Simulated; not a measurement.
# Li9S3N (Pm-3m): V_N, q = 0, part 2 of 2

Aim: the structure, spin and electronic states of V_N in Li9S3N (Pm-3m) with charge 0. The model is a cell of 104 host atoms with 1 N taken out.

Plane-wave PAW DFT, PBEsol and LDA; relaxation and single points of a defect supercell.

So far: Starting point; Relaxing the atoms, PBEsol.

### Step 2. Relaxing the atoms, PBEsol (continued)

Level of this step: plane-wave PAW DFT, PBEsol; relaxation of all atoms of a defect supercell.

The steps of the relaxation:

| step | energy less that of the first step (eV) | largest force component (eV/Å) |
| --- | --- | --- |
| 1 | 0.0000 | 0.9646 |
| 2 | -1.1964 | 0.2531 |
| 3 | -1.4141 | 0.1123 |
| 4 | -1.4208 | 0.0622 |
| 5 | -1.4365 | 0.0073 |
| 6 | -1.4365 | 0.0073 |
| 7 | -1.4368 | 0.0029 |

The atoms that moved most (Å, from the sites as typed, ahead of the random displacement, the mean shift of all atoms taken out):

| atom | dx | dy | dz | length |
| --- | --- | --- | --- | --- |
| Li69 | 0.125 | -0.157 | 0.123 | 0.235 |
| Li27 | -0.124 | 0.156 | -0.122 | 0.234 |
| Li44 | -0.122 | 0.139 | 0.103 | 0.212 |
| Li60 | 0.121 | -0.139 | -0.102 | 0.211 |
| Li87 | 0.102 | 0.136 | -0.121 | 0.209 |
| Li19 | -0.101 | -0.136 | 0.119 | 0.208 |
| Li3 | -0.100 | -0.120 | -0.101 | 0.186 |
| Li93 | 0.099 | 0.121 | 0.099 | 0.185 |

The largest force component ends at 0.0029 eV/Å, within the tolerance of 0.02 eV/Å. The energy fell by 1.44 eV, counted from the randomly displaced start.

The atoms nearest to the centre after the run:

| atom | distance (Å) |
| --- | --- |
| Li3 | 2.231 |
| Li93 | 2.238 |
| Li19 | 2.251 |
| Li60 | 2.260 |
| Li44 | 2.260 |
| Li87 | 2.262 |
| Li27 | 2.282 |
| Li69 | 2.283 |

### Step 3. Single point on the relaxed structure

Defect states can disperse in a cell of this size, so the energy is taken again at a 2×2×2 shifted mesh, on the relaxed structure. This run also reports how far each state near the gap is spread, and the spin density at the nuclei.

The sampling is now a 2×2×2 shifted mesh.

q0_M1.point/input.yaml reads:

```yaml
crystal:
  checkpoint: "../q0_M1.relax.run"
  host: checkpoint
basis:
  ecutwfc: 420
  xc_grid: 2
hamiltonian:
  xc: pbesol
kpoints:
  mp_grid: { grid: [2, 2, 2], shift: [0.5, 0.5, 0.5] }
magnetization:
  spin_polarized: true
  initial_magnetization: 1
  spin_locking: { lock_magnetization: hard }
scf:
  occupations: { method: fermi_dirac, width: 0.01 }
  max_iter: 100
output:
  forces: true
  eigenvalues: true
  charged_corrections:
    epsilon: 4.54
    static_epsilon: 11.18
    defect_position: [0.5, 0.5, 0.5]
  eigenstates: { localisation: true }
  populations: true
  efg: {}
checkpoint:
  read: "../q0_M1.relax.run"
  write: "../q0_M1.point.run"
  compress: false
  write_wavefunctions: false
  write_every: 100000
```

On the command line:

```sh
> dft run input.yaml --threads 4 --pin off --max-ram 7536MiB --backend cpu --events-out ev --progress --plain --runs-dir out
```

Numbers of over 12 decimals in the logs are rounded to 6 here.

The log of the run:

```text
[...]
crystal.checkpoint: the structure is that of <dir>, a `relax` run, at its step 7: its result, under pbesol at a charge of 0 e; 103 atoms read, 0 with a starting moment; crystal.structure_sha256 for this input is
[...]
Crystal: 103 atoms, lattice volume = 1298.402 Å³
Basis set: ecut = 420 eV, 25413 PW (Γ), exchange–correlation on 150×150×150 points (8 copies of the dense FFT grid, shifted against one another)
Bands: 301, of which v1, the nominal top of the filled ones, is band 198 counted from 1 (197 counted from 0)
Symmetry: 1 space group operations
[...]
k-points: 4 of 8 (time reversal used)
[...]
Stability of the state it starts from, as read at its close in the collinear treatment: not read negative (Ritz values of 1 − χ₀K, real part plus size of imaginary part, from 1.2 to 2.2, by its mixing steps under no symmetry); [...]
Starting moments: Σ|m| = 1 μB on 103 of 103 sites; this step starts from the density that it was given
[...]
iter 1 solved again at ethr=4.00e-7 eV; its pass at ethr=3.10e-3 eV (dr2=1.58e-3 eV) is discarded
[...]
SCF iter   7: F=-38609.723281 eV  HF=-38609.723281 eV  |F-HF|=7.57e-10  |Δ(HF+E_count)|=   2.58e-8  Δρ=2.68e-7 (↑2.23e-7 ↓2.68e-7)  dr2=2.44e-9  dr2_m=3.32e-10  M=1.000 μB ∫|m|=1.159 μB  ethr=6.61e-12  ⟨swp⟩=3.0  Hψ=4692  notcnv=0
SCF 1 converged in 7 iterations: F = -38609.723281 eV  dr2 = 2.44e-9
[...]
SCF converged after 7 iterations
[...]
Magnetization: 1.0000 μB (198.0000 up, 197.0000 down)
Absolute magnetization: 1.1581 μB (∫|ρ↑−ρ↓|, with the PAW one-centre terms)
[...]
Per-site moments (μB) at R_I (Å): [(0.00228929, 0.844497), (0.00168943, 0.839406), (0.00553721, 0.993388), [... 100 left out ...]
Free energy (F): -38609.723281 eV
[...]
Internal energy: -38609.722837 eV  (E = F + TS)
E sigma→0 (E₀):  -38609.723059 eV
Entropy (-TS):   -0.000444 eV (-0.004 meV/atom)
Fermi energy:    6.474917 (↑ 6.475026, ↓ 5.480406) eV
[...]
--- Forces (eV/Å), atoms counted from 1 ---
  atom   1  Li    -0.00338351    -0.00642423    -0.00361161
  atom   2  Li    -0.00623785    -0.00530255    -0.00401152
  atom   3  Li    -0.01537110    -0.01238837    -0.01530892
  [... 15 atoms left out ...]
  atom  19  Li    -0.00329755    -0.00286007    -0.00013846
  [... 7 atoms left out ...]
  atom  27  Li     0.01662236    -0.00972437     0.01515183
  [... 10 atoms left out ...]
  atom  38  S      0.00279645     0.00561705     0.00328755
  [... 5 atoms left out ...]
  atom  44  Li     0.00246118     0.00105122     0.00271656
  [... 6 atoms left out ...]
  atom  51  S      0.00149800     0.00123449    -0.00003378
  [... 8 atoms left out ...]
  atom  60  Li    -0.00227305    -0.00128951    -0.00365391
  [... 8 atoms left out ...]
  atom  69  Li    -0.01599998     0.01083991    -0.01399510
  [... 17 atoms left out ...]
  atom  87  Li     0.00263063     0.00303742     0.00057062
  [... 5 atoms left out ...]
  atom  93  Li     0.01668854     0.01094521     0.01665096
  [... 10 atoms left out ...]
  max |Σ_I F_I| component: 1.03e-6 eV/Å
--- PAW observables at the nuclei: V_zz in 10²¹ V/m², potentials from the cell's mean, atoms counted from 1 ---
  [... 4 lines on atoms farther from the defect left out ...]
  atom   3  Li V_zz =    -0.021583   η = 0.5199   by run symmetry: allowed
            electrostatic potential = -165.394464 V   contact ρ = 93.078634 e/Å³   contact ρ_s (e/Å³): all electrons +0.007096, valence +0.007061
  [... 30 lines on atoms farther from the defect left out ...]
  atom  19  Li V_zz =    -0.024943   η = 0.8620   by run symmetry: allowed
[...]
atom  27  Li V_zz =    +0.031835   η = 0.7733   by run symmetry: allowed
[...]
atom  38  S  V_zz =    +2.237454   η = 0.2351   by run symmetry: allowed
[...]
atom  44  Li V_zz =    -0.025510   η = 0.9444   by run symmetry: allowed
[...]
atom  51  S  V_zz =    +2.243159   η = 0.2456   by run symmetry: allowed
[...]
atom  60  Li V_zz =    -0.025113   η = 0.9277   by run symmetry: allowed
[...]
atom  69  Li V_zz =    +0.032375   η = 0.7674   by run symmetry: allowed
[...]
atom  87  Li V_zz =    -0.025419   η = 0.8745   by run symmetry: allowed
[...]
atom  93  Li V_zz =    -0.021134   η = 0.5008   by run symmetry: allowed
[...]
--- Band table (eV; the first three rows and the last of 8) ---
[...]
[... further k-points left out ...]
--- Löwdin populations: 103 sites ---
  site symbol       q [e]    m [muB]
     0     Li      2.3627     0.0036
     1     Li      2.3619     0.0027
     2     Li      2.4617     0.0126
  [... 15 atoms left out ...]
    18     Li      2.4600     0.0141
  [... 7 atoms left out ...]
    26     Li      2.4574     0.0158
  [... 10 atoms left out ...]
    37      S      7.0934     0.0001
  [... 5 atoms left out ...]
    43     Li      2.4592     0.0143
  [... 6 atoms left out ...]
    50      S      7.0934     0.0001
  [... 8 atoms left out ...]
    59     Li      2.4596     0.0143
  [... 8 atoms left out ...]
    68     Li      2.4571     0.0158
  [... 17 atoms left out ...]
    86     Li      2.4596     0.0141
  [... 5 atoms left out ...]
    92     Li      2.4621     0.0127
  [... 10 atoms left out ...]
  spilling = 0.017944 (of n_electrons = 395.000000)
```

Run time: 2.9 min. Hardware: 4 threads of Intel Xeon 6975P-C (Granite Rapids), shared host; peak memory 6.8 GiB; 12 min of CPU time.

The column dr2 measures how far the density is from self-consistency, as an energy; F and HF (Harris–Foulkes) agree once it is small.

Under PBEsol at a 2×2×2 shifted mesh the largest force component on this structure is 0.02 eV/Å.

States next to the filling edge at the first k-point, on the run's own zero (eigenstates.tsv). The participation number counts the atoms that a state is spread over, of 103; bands count from 0.

| spin | band | energy (eV) | occupation | participation | largest share on | share |
| --- | --- | --- | --- | --- | --- | --- |
| down | 191 | 3.447 | 1.00 | 11.5 | N39 | 0.20 |
| down | 192 | 3.448 | 1.00 | 14.0 | N52 | 0.16 |
| down | 193 | 3.461 | 1.00 | 10.3 | N26 | 0.19 |
| down | 194 | 3.546 | 1.00 | 16.0 | N78 | 0.15 |
| down | 195 | 3.556 | 1.00 | 15.6 | N91 | 0.15 |
| down | 196 | 4.390 | 1.00 | 12.5 | Li93 | 0.10 |
| down | 197 | 6.572 | 0.00 | 86.5 | Li44 | 0.02 |
| down | 198 | 6.584 | 0.00 | 85.7 | Li27 | 0.02 |
| down | 199 | 6.833 | 0.00 | 36.5 | Li3 | 0.08 |
| down | 200 | 7.086 | 0.00 | 29.5 | Li44 | 0.08 |
| down | 201 | 7.097 | 0.00 | 40.0 | Li27 | 0.08 |
| up | 192 | 3.445 | 1.00 | 15.9 | N52 | 0.15 |
| up | 193 | 3.462 | 1.00 | 10.3 | N26 | 0.19 |
| up | 194 | 3.542 | 1.00 | 16.2 | N78 | 0.15 |
| up | 195 | 3.557 | 1.00 | 15.8 | N91 | 0.14 |
| up | 196 | 4.330 | 1.00 | 12.8 | Li93 | 0.10 |
| up | 197 | 6.412 | 1.00 | 82.6 | Li27 | 0.02 |
| up | 198 | 6.532 | 0.00 | 86.6 | Li87 | 0.02 |
| up | 199 | 6.740 | 0.00 | 33.9 | Li3 | 0.09 |
| up | 200 | 6.941 | 0.00 | 30.9 | Li27 | 0.09 |
| up | 201 | 7.053 | 0.00 | 29.4 | Li87 | 0.08 |
| up | 202 | 7.090 | 0.00 | 60.1 | Li85 | 0.04 |

Under PBEsol at the first k-point of a 2×2×2 shifted mesh, the highest filled state is spin up, spread over 83 of 103 atoms, and the lowest empty one, 0.12 eV above it, is spin up, spread over 87 of 103 atoms.

Valence electrons by atom (Löwdin), nearest atoms first, with the excess over far atoms of the same element, which can also hold differences between inequivalent host sites (the log counts sites from 0):

| atom | distance from the centre (Å) | electrons | excess |
| --- | --- | --- | --- |
| Li3 | 2.23 | 2.462 | 0.101 |
| Li93 | 2.24 | 2.462 | 0.101 |
| Li19 | 2.25 | 2.460 | 0.099 |
| Li60 | 2.26 | 2.460 | 0.098 |
| Li44 | 2.26 | 2.459 | 0.098 |
| Li87 | 2.26 | 2.460 | 0.098 |
| Li27 | 2.28 | 2.457 | 0.096 |
| Li69 | 2.28 | 2.457 | 0.096 |

The atoms' spheres hold 0.14 of the 1 μB, none over 0.02 μB.

Contact couplings A = (2/3) μ0 ge μB gN μN ρs / (2S h), for each element's most abundant magnetic isotope:

| atom | isotope | distance from the centre (Å) | contact spin density (e/Å³) | A (MHz) |
| --- | --- | --- | --- | --- |
| S77 | 33S | 6.69 | 0.395 | 20.1 |
| S12 | 33S | 6.68 | 0.395 | 20.1 |
| S64 | 33S | 6.69 | 0.395 | 20.1 |
| S25 | 33S | 6.68 | 0.395 | 20.1 |
| S38 | 33S | 3.86 | 0.356 | 18.1 |
| S90 | 33S | 3.86 | 0.356 | 18.1 |
| S51 | 33S | 3.86 | 0.356 | 18.1 |
| S103 | 33S | 3.86 | 0.356 | 18.1 |
| S76 | 33S | 3.88 | 0.113 | 5.8 |
| S89 | 33S | 3.89 | 0.113 | 5.8 |

### Step 4. Single point on the relaxed structure, LDA

LDA on the same structure is run to see how far the result rests on the functional, though not on the errors that semilocal functionals share; the sampling changes too, to one point at (¼, ¼, ¼), so differences hold both changes.

The sampling is now one point at (¼, ¼, ¼).

q0_M1.lda/input.yaml reads:

```yaml
crystal:
  checkpoint: "../q0_M1.relax.run"
  host: checkpoint
basis:
  ecutwfc: 420
  xc_grid: 2
hamiltonian:
  xc: lda
kpoints:
  mp_grid: { grid: [1, 1, 1], shift: [0.25, 0.25, 0.25] }
magnetization:
  spin_polarized: true
  initial_magnetization: 1
  spin_locking: { lock_magnetization: hard }
scf:
  occupations: { method: fermi_dirac, width: 0.01 }
  max_iter: 100
output:
  forces: true
  eigenvalues: true
  charged_corrections:
    epsilon: 4.54
    static_epsilon: 11.18
    defect_position: [0.5, 0.5, 0.5]
checkpoint:
  write: "../q0_M1.lda.run"
  compress: false
  write_wavefunctions: false
  write_every: 100000
```

The log of the run:

```text
[...]
Crystal: 103 atoms, lattice volume = 1298.402 Å³
Basis set: ecut = 420 eV, 25413 PW (Γ), exchange–correlation on 150×150×150 points (8 copies of the dense FFT grid, shifted against one another)
Bands: 301, of which v1, the nominal top of the filled ones, is band 198 counted from 1 (197 counted from 0)
Symmetry: 1 space group operations
[...]
k-points: 1
[...]
Starting moments: Σ|m| = 1 μB on 103 of 103 sites
[...]
SCF iter   1: F=—  HF=-38130.798810 eV  |F-HF|=—  |Δ(HF+E_count)|=         —  Δρ=1.97e-2 (↑1.86e-2 ↓1.97e-2)  dr2=4.45e1  dr2_m=1.72e-2  M=1.000 μB ∫|m|=1.001 μB  β_m=0.30  ethr=3.10e-3  ⟨swp⟩=6.0  Hψ=2574  notcnv=0  defer=148
[...]
--- Forces (eV/Å), atoms counted from 1 ---
  atom   1  Li     0.01975762    -0.03157454     0.02010469
  atom   2  Li    -0.02502913    -0.02354387    -0.02336217
  atom   3  Li    -0.04180783    -0.03338546    -0.04096178
  [... 15 atoms left out ...]
  atom  19  Li    -0.04264471    -0.03317056     0.04381575
  [... 7 atoms left out ...]
  atom  27  Li    -0.04317966     0.03410630    -0.04386688
  [... 10 atoms left out ...]
  atom  38  S      0.01270906    -0.00170207     0.01287800
  [... 5 atoms left out ...]
  atom  44  Li    -0.04248438     0.03156497     0.04154040
  [... 6 atoms left out ...]
  atom  51  S      0.01488188     0.00098359    -0.01337708
  [... 8 atoms left out ...]
  atom  60  Li     0.04267545    -0.03185870    -0.04247262
  [... 8 atoms left out ...]
  atom  69  Li     0.04364459    -0.03296448     0.04485885
  [... 17 atoms left out ...]
  atom  87  Li     0.04203646     0.03328326    -0.04339565
  [... 5 atoms left out ...]
  atom  93  Li     0.04308004     0.03200354     0.04230964
  [... 10 atoms left out ...]
  max |Σ_I F_I| component: 2.23e-7 eV/Å
--- Band table (eV) ---
[...]
[key lines of the parts left out:]
SCF converged after 11 iterations
Magnetization: 1.0000 μB (198.0000 up, 197.0000 down)
Free energy (F): -38117.839521 eV
Fermi energy:    6.320291 (↑ 6.323757, ↓ 5.300356) eV
```

Wall time 30 s (4 threads); peak memory 3.8 GiB.

Under LDA at one point at (¼, ¼, ¼) the largest force component on this structure is 0.04 eV/Å. Filled and empty levels lie 0.09 eV apart, against 0.12 eV under PBEsol at the same k-points.

The atoms' spheres hold 0.19 of the 1 μB, none over 0.01 μB.

From the caveats of place-levels on the PBEsol run of this state at a 2×2×2 shifted mesh, each cut to its opening words:

- charge 0 (1 μB): a band-filling correction moves a carrier to the host's band edge, which changes its energy by -0.261 eV
- charge 0 (1 μB): its displacements don't fall off away from the defect: farther atoms stand 0.023 Å off the host's places

### Step 5. What came out

```
charge                                                                 : 0
total moment                                                           : 1.00 μB, locked in the input
energy gained in the first finished relaxation of this state as set up : 1.44 eV, from the randomly displaced start
largest displacement from the ideal sites (PBEsol)                     : 0.23 Å
atoms nearest to the centre (PBEsol)                                   : Li 2.23, Li 2.24, Li 2.25, Li 2.26, Li 2.26, Li 2.26, Li 2.28, Li 2.28 Å
highest filled state at the first k-point                              : spin up, spread over 83 of 103 atoms
lowest empty state at the first k-point                                : 0.12 eV above it, spin up, spread over 87 of 103 atoms
```

In words: At charge 0 the cell relaxes by 1.44 eV from its start (a figure that depends in part on that start) in its first finished relaxation; after the last one (PBEsol) atoms stand up to 0.23 Å from the ideal sites; at the first k-point the highest filled state is spread over 83 of 103 atoms and the lowest empty one lies 0.12 eV above it. place-levels (PBEsol) holds charge 0 at 1 μB, and puts (+1/0) at 2.44 eV (with band filling) above the valence top, with a gap of 2.37 eV. The energy fell by 1.437 eV from the randomly displaced start; against the sites as typed, Li69 ends farthest off, by 0.23 Å, once the mean shift is taken out. Under PBEsol at a 2×2×2 shifted mesh, the place-levels run that reads this state adds a band-filling term of -0.26 eV, which it does where it finds carriers beyond a band edge of the host. Under PBEsol the spin or a carrier reads as spread out; as far as it is, those hyperfine couplings shrink as the cell grows and aren't those of a centre alone. Under LDA at one point at (¼, ¼, ¼), the place-levels run that reads this state adds a band-filling term of -0.31 eV, which it does where it finds carriers beyond a band edge of the host. What this leaves open: PBEsol makes the gap too small and tends to spread out bound carriers.

[Logs are printed without paths, hosts, clocks, repeated set-up lines and the standing remarks that a program may print on its own settings, such as how far it seeks lower states.]

[Hosts, paths, dates, database ids (printed as entryN), source tags and the programs' standing remarks are cut or masked in the printed files.]

[A defect's name tells the site on which it was built; relaxed atoms can leave that site.]

[For some hosts the program warned that the k-mesh of the response run may be too coarse for force constants and the static dielectric constant; such warnings are not shown here.]
